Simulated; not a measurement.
## The substitutional impurity F_N in AlN (F-43m) at charge +1

One charge state (+1) of a substitutional impurity in AlN (F-43m), run in a cell of 54 host atoms with 1 N taken out and 1 F put in.

Program: an electronic-structure code. Level of theory: plane-wave PAW DFT, r2SCAN and PBEsol; relaxation and single points of a defect supercell at fixed charge in a uniform background. Results are calculated unless marked as measured.

Report form: the programs' logs are mostly left out.

**1. Set-up**

The cell holds 54 atoms: 27 Al, 26 N and 1 F. Cell: a = 9.269 Å, b = 9.269 Å, c = 9.269 Å, α = 60.0°, β = 60.0°, γ = 60.0°. It derives from AlN (space group F-43m). Nearest the centre at fractional (0.417, 0.417, 0.417): F28 at 0.00 Å, Al29 at 1.89 Å, Al45 at 1.89 Å, Al33 at 1.89 Å, Al27 at 1.89 Å, N30 at 3.09 Å, N24 at 3.09 Å, N12 at 3.09 Å. The cell carries charge +1.

Structure file:

```xyz
54
Lattice="0.0000 6.5542 6.5542 6.5542 0.0000 6.5542 6.5542 6.5542 0.0000" Properties=species:S:1:pos:R:3 pbc="T T T"
Al    0.0000    0.0000    0.0000
N     1.0924    1.0924    1.0924
Al    2.1847    2.1847    0.0000
N     3.2771    3.2771    1.0924
Al    4.3695    4.3695    0.0000
N     5.4618    5.4618    1.0924
Al    2.1847    0.0000    2.1847
N     3.2771    1.0924    3.2771
Al    4.3695    2.1847    2.1847
N     5.4618    3.2771    3.2771
Al    6.5542    4.3695    2.1847
N     7.6466    5.4618    3.2771
Al    4.3695    0.0000    4.3695
N     5.4618    1.0924    5.4618
Al    6.5542    2.1847    4.3695
N     7.6466    3.2771    5.4618
Al    8.7389    4.3695    4.3695
N     9.8313    5.4618    5.4618
Al    0.0000    2.1847    2.1847
N     1.0924    3.2771    3.2771
Al    2.1847    4.3695    2.1847
N     3.2771    5.4618    3.2771
Al    4.3695    6.5542    2.1847
N     5.4618    7.6466    3.2771
Al    2.1847    2.1847    4.3695
N     3.2771    3.2771    5.4618
Al    4.3695    4.3695    4.3695
F     5.4618    5.4618    5.4618
Al    6.5542    6.5542    4.3695
N     7.6466    7.6466    5.4618
Al    4.3695    2.1847    6.5542
N     5.4618    3.2771    7.6466
Al    6.5542    4.3695    6.5542
N     7.6466    5.4618    7.6466
Al    8.7389    6.5542    6.5542
N     9.8313    7.6466    7.6466
Al    0.0000    4.3695    4.3695
N     1.0924    5.4618    5.4618
Al    2.1847    6.5542    4.3695
N     3.2771    7.6466    5.4618
Al    4.3695    8.7389    4.3695
N     5.4618    9.8313    5.4618
Al    2.1847    4.3695    6.5542
N     3.2771    5.4618    7.6466
Al    4.3695    6.5542    6.5542
N     5.4618    7.6466    7.6466
Al    6.5542    8.7389    6.5542
N     7.6466    9.8313    7.6466
Al    4.3695    4.3695    8.7389
N     5.4618    5.4618    9.8313
Al    6.5542    6.5542    8.7389
N     7.6466    7.6466    9.8313
Al    8.7389    8.7389    8.7389
N     9.8313    9.8313    9.8313
```

The host's dielectric constants go in as inputs: 4.64 for the electrons alone, 8.51 with the ions, computed on the host (DFPT, PBEsol, on the r2SCAN cell), and a cell off the functional's own equilibrium shifts the ionic part.

The cell's shortest repeat is 9.3 Å.

The total moment is held at 1 μB.

**2. Relaxation, r2SCAN**

Each atom starts 0.05 Å or so off its site in a random direction: a symmetric start keeps its symmetry, and would miss off-centre moves and Jahn–Teller distortions. Forces are taken at one point at (¼, ¼, ¼). The cell holds 1 electron fewer than the neutral one, with a uniform background that keeps it neutral on the whole. The electron count is odd, so at least one spin is unpaired; this run locks the moment at 1 μB.

Input file qp1_M1.relax/input.yaml:

```yaml
crystal:
  lattice:
    - [0.0, 6.55418986, 6.55418986]
    - [6.55418986, 0.0, 6.55418986]
    - [6.55418986, 6.55418986, 0.0]
  atoms:
    - { symbol: Al, position: [0.0, 0.0, 0.0] }
    - { symbol: "N", position: [0.08333333, 0.08333333, 0.08333333] }
    - { symbol: Al, position: [0.0, 0.0, 0.33333333] }
    - { symbol: "N", position: [0.08333333, 0.08333333, 0.41666667] }
    - { symbol: Al, position: [0.0, 0.0, 0.66666667] }
    - { symbol: "N", position: [0.08333333, 0.08333333, 0.75] }
    - { symbol: Al, position: [0.0, 0.33333333, 0.0] }
    - { symbol: "N", position: [0.08333333, 0.41666667, 0.08333333] }
    - { symbol: Al, position: [0.0, 0.33333333, 0.33333333] }
    - { symbol: "N", position: [0.08333333, 0.41666667, 0.41666667] }
    - { symbol: Al, position: [0.0, 0.33333333, 0.66666667] }
    - { symbol: "N", position: [0.08333333, 0.41666667, 0.75] }
    - { symbol: Al, position: [0.0, 0.66666667, 0.0] }
    - { symbol: "N", position: [0.08333333, 0.75, 0.08333333] }
    - { symbol: Al, position: [0.0, 0.66666667, 0.33333333] }
    - { symbol: "N", position: [0.08333333, 0.75, 0.41666667] }
    - { symbol: Al, position: [0.0, 0.66666667, 0.66666667] }
    - { symbol: "N", position: [0.08333333, 0.75, 0.75] }
    - { symbol: Al, position: [0.33333333, 0.0, 0.0] }
    - { symbol: "N", position: [0.41666667, 0.08333333, 0.08333333] }
    - { symbol: Al, position: [0.33333333, 0.0, 0.33333333] }
    - { symbol: "N", position: [0.41666667, 0.08333333, 0.41666667] }
    - { symbol: Al, position: [0.33333333, 0.0, 0.66666667] }
    - { symbol: "N", position: [0.41666667, 0.08333333, 0.75] }
    - { symbol: Al, position: [0.33333333, 0.33333333, 0.0] }
    - { symbol: "N", position: [0.41666667, 0.41666667, 0.08333333] }
    - { symbol: Al, position: [0.33333333, 0.33333333, 0.33333333] }
    - { symbol: F, position: [0.41666667, 0.41666667, 0.41666667] }
    - { symbol: Al, position: [0.33333333, 0.33333333, 0.66666667] }
    - { symbol: "N", position: [0.41666667, 0.41666667, 0.75] }
    - { symbol: Al, position: [0.33333333, 0.66666667, 0.0] }
    - { symbol: "N", position: [0.41666667, 0.75, 0.08333333] }
    - { symbol: Al, position: [0.33333333, 0.66666667, 0.33333333] }
    - { symbol: "N", position: [0.41666667, 0.75, 0.41666667] }
    - { symbol: Al, position: [0.33333333, 0.66666667, 0.66666667] }
    - { symbol: "N", position: [0.41666667, 0.75, 0.75] }
    - { symbol: Al, position: [0.66666667, 0.0, 0.0] }
    - { symbol: "N", position: [0.75, 0.08333333, 0.08333333] }
    - { symbol: Al, position: [0.66666667, 0.0, 0.33333333] }
    - { symbol: "N", position: [0.75, 0.08333333, 0.41666667] }
    - { symbol: Al, position: [0.66666667, 0.0, 0.66666667] }
    - { symbol: "N", position: [0.75, 0.08333333, 0.75] }
    - { symbol: Al, position: [0.66666667, 0.33333333, 0.0] }
    - { symbol: "N", position: [0.75, 0.41666667, 0.08333333] }
    - { symbol: Al, position: [0.66666667, 0.33333333, 0.33333333] }
    - { symbol: "N", position: [0.75, 0.41666667, 0.41666667] }
    - { symbol: Al, position: [0.66666667, 0.33333333, 0.66666667] }
    - { symbol: "N", position: [0.75, 0.41666667, 0.75] }
    - { symbol: Al, position: [0.66666667, 0.66666667, 0.0] }
    - { symbol: "N", position: [0.75, 0.75, 0.08333333] }
    - { symbol: Al, position: [0.66666667, 0.66666667, 0.33333333] }
    - { symbol: "N", position: [0.75, 0.75, 0.41666667] }
    - { symbol: Al, position: [0.66666667, 0.66666667, 0.66666667] }
    - { symbol: "N", position: [0.75, 0.75, 0.75] }
  host:
    repeats: [3, 3, 3]
    atoms:
      - { symbol: Al, position: [0.0, 0.0, 0.0] }
      - { symbol: "N", position: [0.25, 0.25, 0.25] }
total_charge: 1
basis:
  ecutwfc: 500
  xc_grid: 2
hamiltonian:
  xc: r2scan
  pseudopotentials: { kind: paw, paw: { folder: soft_1 } }
kpoints:
  mp_grid: { grid: [1, 1, 1], shift: [0.25, 0.25, 0.25] }
magnetization:
  spin_polarized: true
  initial_magnetization: 1
  spin_locking: { lock_magnetization: hard }
scf:
  occupations: { method: fixed }
  max_iter: 80
output:
  forces: true
  charged_corrections:
    epsilon: 4.64
    static_epsilon: 8.51
    defect_position: [0.416667, 0.416667, 0.416667]
relax:
  f_tol: 0.02
  max_steps: 80
  random_displacement: { amplitude: 0.05, seed: 3290 }
checkpoint:
  write: "../qp1_M1.relax.run"
  compress: false
  write_wavefunctions: true
  write_every: 100000
```

Started as:

```sh
$ dft run input.yaml --threads 4 --pin off --max-ram 7536MiB --backend cpu --events-out ev --progress --plain --runs-dir out
```

Elapsed: 2.3 min, on 4 threads of Arm Neoverse V2, shared host; peak memory 1.8 GiB.

Relaxation path:

```
step  energy less that of the first step (eV)  largest force component (eV/Å)
   1                                   0.0000                          3.3834
   2                                  -2.0432                          1.7595
   3                                  -2.8848                          0.7664
   4                                  -3.0288                          0.6382
   5                                  -3.0733                          0.3183
   6                                  -3.0941                          0.1676
   7                                  -3.1015                          0.0703
   8                                  -3.1024                          0.0605
   9                                  -3.1028                          0.0158
  10                                  -3.1028                          0.0158
```

The atoms that moved most (Å, from the sites as typed, ahead of the random displacement, the mean shift of all atoms taken out):

```
atom      dx      dy      dz  length
 F28   0.019   0.018   0.540   0.541
Al33   0.110  -0.108   0.146   0.212
Al45  -0.108   0.109   0.145   0.211
Al27  -0.048  -0.047  -0.164   0.177
Al29   0.039   0.039  -0.166   0.175
 N30  -0.033  -0.033  -0.032   0.057
 N26   0.030   0.030  -0.032   0.053
 N24  -0.020   0.031  -0.034   0.050
```

The largest force component ends at 0.0158 eV/Å, within the tolerance of 0.02 eV/Å. The energy fell by 3.10 eV, counted from the randomly displaced start.

Neighbours of F28 at the end:

```
atom  distance (Å)
Al33         1.836
Al45         1.837
Al29         2.390
Al27         2.431
 N34         2.744
 N46         2.744
 N32         2.765
 N44         2.766
```

**3. Single point**

The relaxed structure is kept and the sampling changed to a 2×2×2 shifted mesh. This run also reports how far each state near the gap is spread, and the spin density at the nuclei.

The sampling is now a 2×2×2 shifted mesh.

Input file qp1_M1.point/input.yaml:

```yaml
crystal:
  checkpoint: "../qp1_M1.relax.run"
  host: checkpoint
total_charge: 1
basis:
  ecutwfc: 500
  xc_grid: 2
hamiltonian:
  xc: r2scan
  pseudopotentials: { kind: paw, paw: { folder: soft_1 } }
kpoints:
  mp_grid: { grid: [2, 2, 2], shift: [0.5, 0.5, 0.5] }
magnetization:
  spin_polarized: true
  initial_magnetization: 1
  spin_locking: { lock_magnetization: hard }
scf:
  occupations: { method: fermi_dirac, width: 0.01 }
  max_iter: 80
output:
  forces: true
  eigenvalues: true
  charged_corrections:
    epsilon: 4.64
    static_epsilon: 8.51
    defect_position: [0.416667, 0.416667, 0.416667]
  eigenstates: { localisation: true }
  populations: true
  efg: {}
checkpoint:
  read: "../qp1_M1.relax.run"
  write: "../qp1_M1.point.run"
  compress: false
  write_wavefunctions: false
  write_every: 100000
```

Wall time 89 s (4 threads); peak memory 2.9 GiB.

Under r2SCAN at a 2×2×2 shifted mesh the largest force component on this structure is 0.10 eV/Å, so it isn't at rest in these settings.

States next to the filling edge at the first k-point, on the run's own zero (eigenstates.tsv). The participation number counts the atoms that a state is spread over, of 54; bands count from 0.

```
spin  band  energy (eV)  occupation  participation  largest share on  share
down   102        6.320        1.00           28.2                N8   0.07
down   103        6.336        1.00           30.0               N30   0.06
down   104        6.412        1.00           30.3               N50   0.05
down   105        6.416        1.00           30.2               N18   0.05
down   106        6.644        1.00           25.8               N52   0.06
down   107        6.661        1.00           24.8               N48   0.07
down   108       10.863        0.00           15.0               F28   0.14
down   109       11.726        0.00           46.2              Al33   0.04
down   110       11.828        0.00           47.2               Al3   0.04
down   111       11.872        0.00           45.6              Al29   0.05
down   112       12.242        0.00           41.9              Al29   0.07
  up   103        6.320        1.00           29.7               N30   0.06
  up   104        6.403        1.00           30.0               N50   0.05
  up   105        6.406        1.00           29.5               N18   0.05
  up   106        6.636        1.00           25.6               N52   0.06
  up   107        6.652        1.00           24.5               N48   0.07
  up   108        9.554        1.00            8.9              Al29   0.19
  up   109       11.642        0.00           46.8              Al33   0.04
  up   110       11.771        0.00           46.1              Al29   0.04
  up   111       11.808        0.00           47.4               Al3   0.04
  up   112       12.067        0.00           43.8              Al29   0.06
  up   113       12.381        0.00           44.1              Al29   0.06
```

Under r2SCAN at the first k-point of a 2×2×2 shifted mesh, the highest filled state is spin up, spread over 9 of 54 atoms, and the lowest empty one, 1.31 eV above it, is spin down, spread over 15 of 54 atoms.

Löwdin populations of the atoms near the centre, and their excess over far atoms of the same element, which can also hold differences between inequivalent host sites (the log counts sites from 0):

```
atom  distance from the centre (Å)  electrons  excess
 F28                          0.55      7.435       -
Al29                          2.03      2.005   0.125
Al27                          2.04      2.012   0.132
Al45                          2.10      1.807  -0.073
Al33                          2.11      1.807  -0.073
 N26                          3.04      6.024  -0.015
 N30                          3.05      6.024  -0.015
 N40                          3.07      6.034  -0.005
```

The largest moments in the atoms' spheres: F28 0.05, N22 0.04, N10 0.04, N24 0.03, N12 0.03, Al27 0.03 μB.

Contact couplings A = (2/3) μ0 ge μB gN μN ρs / (2S h), for each element's most abundant magnetic isotope:

```
atom  isotope  distance from the centre (Å)  contact spin density (e/Å³)  A (MHz)
 F28      19F                          0.55                         2.97   1850.2
Al27     27Al                          2.04                         1.41    243.5
Al29     27Al                          2.03                         1.37    235.8
 N22      14N                          3.13                        0.388     18.6
 N10      14N                          3.13                        0.387     18.5
 N24      14N                          3.13                        0.372     17.8
 N12      14N                          3.13                        0.371     17.7
Al21     27Al                          4.76                       0.0928     16.0
 Al9     27Al                          4.76                       0.0928     16.0
Al19     27Al                          4.76                       0.0905     15.6
```

**4. Single point, PBEsol**

PBEsol on the same structure is run to see how far the result rests on the functional, though not on the errors that semilocal functionals share.

Input file qp1_M1.pbesol/input.yaml:

```yaml
crystal:
  checkpoint: "../qp1_M1.relax.run"
  host: checkpoint
total_charge: 1
basis:
  ecutwfc: 420
  xc_grid: 2
hamiltonian:
  xc: pbesol
  pseudopotentials: { kind: paw, paw: { folder: soft_1 }, xc_functional: pbe }
kpoints:
  mp_grid: { grid: [2, 2, 2], shift: [0.5, 0.5, 0.5] }
magnetization:
  spin_polarized: true
  initial_magnetization: 1
  spin_locking: { lock_magnetization: hard }
scf:
  occupations: { method: fermi_dirac, width: 0.01 }
  max_iter: 80
output:
  forces: true
  eigenvalues: true
  charged_corrections:
    epsilon: 4.64
    static_epsilon: 8.51
    defect_position: [0.416667, 0.416667, 0.416667]
checkpoint:
  write: "../qp1_M1.pbesol.run"
  compress: false
  write_wavefunctions: false
  write_every: 100000
```

The job ended after 54 s (4 threads; peak memory 2.1 GiB).

Under PBEsol at a 2×2×2 shifted mesh the largest force component on this structure is 0.43 eV/Å, so it isn't at rest in these settings. Filled and empty levels lie 0.45 eV apart.

The largest moments in the atoms' spheres: F28 0.05, Al27 0.03, Al29 0.03, N22 0.03, N10 0.03, N24 0.03 μB.

From the caveats of place-levels on the r2SCAN run of this state at a 2×2×2 shifted mesh, each cut to its opening words:

- charge +1 (1 μB): it parts from the run at its places by a charge that spreads by about 1.6 Å along one vector (1.3 Å or more is wide), by its potential at epsilon 4.64, taken [...]
- charge +1 (1 μB): its alignment with the host at atomic sites is doubtful: the mean over the far sites moves by -0.1058 eV from their farther parts to their nearer, more than [...]
- charge +1 (1 μB): flagged: stability check not made

**5. Summary of results**

- charge: +1
- total moment: 1.00 μB, locked in the input
- energy gained in the first finished relaxation of this state as set up: 3.10 eV, from the randomly displaced start
- largest displacement from the ideal sites (r2SCAN): 0.54 Å
- neighbours of F28 (r2SCAN): Al 1.84, Al 1.84, Al 2.39, Al 2.43, N 2.74, N 2.74, N 2.77, N 2.77 Å
- move of F28 off its site: 0.54 Å
- highest filled state at the first k-point: spin up, spread over 9 of 54 atoms
- lowest empty state at the first k-point: 1.31 eV above it, spin down, spread over 15 of 54 atoms
- largest contact hyperfine coupling: 1850 MHz (19F, F28)

In words: At charge +1 the cell relaxes by 3.10 eV from its start (a figure that depends in part on that start) in its first finished relaxation; after the last one (r2SCAN) atoms stand up to 0.54 Å from the ideal sites; at the first k-point the highest filled state is spread over 9 of 54 atoms and the lowest empty one lies 1.31 eV above it. place-levels (r2SCAN) holds charge +1 at 1 μB, and puts (+2/+1) at 3.21 eV and (+1/0) at 3.25 eV above the valence top, with a gap of 3.92 eV. The energy fell by 3.103 eV from the randomly displaced start; against the sites as typed, F28 ends farthest off, by 0.54 Å, once the mean shift is taken out. Under r2SCAN at a 2×2×2 shifted mesh the largest force component on this structure is 0.10 eV/Å, so it isn't at rest in these settings. Against a neutral run at the same places, place-levels reads the difference in charge as wide (1.64 Å where it is widest against the cell, wide from 1.31 Å); the carrier so read can be that of either run. Keep in mind: r2SCAN makes the gap too small and tends to spread out bound carriers; force components of up to 0.10 eV/Å remain in a run at the final settings.

[Logs are printed without paths, hosts, clocks, repeated set-up lines and the standing remarks that a program may print on its own settings, such as how far it seeks lower states.]

[Hosts, paths, dates, database ids (printed as entryN), source tags and the programs' standing remarks are cut or masked in the printed files.]

[A defect's name tells the site on which it was built; relaxed atoms can leave that site.]

[For some hosts the program warned that the k-mesh of the response run may be too coarse for force constants and the static dielectric constant; such warnings are not shown here.]
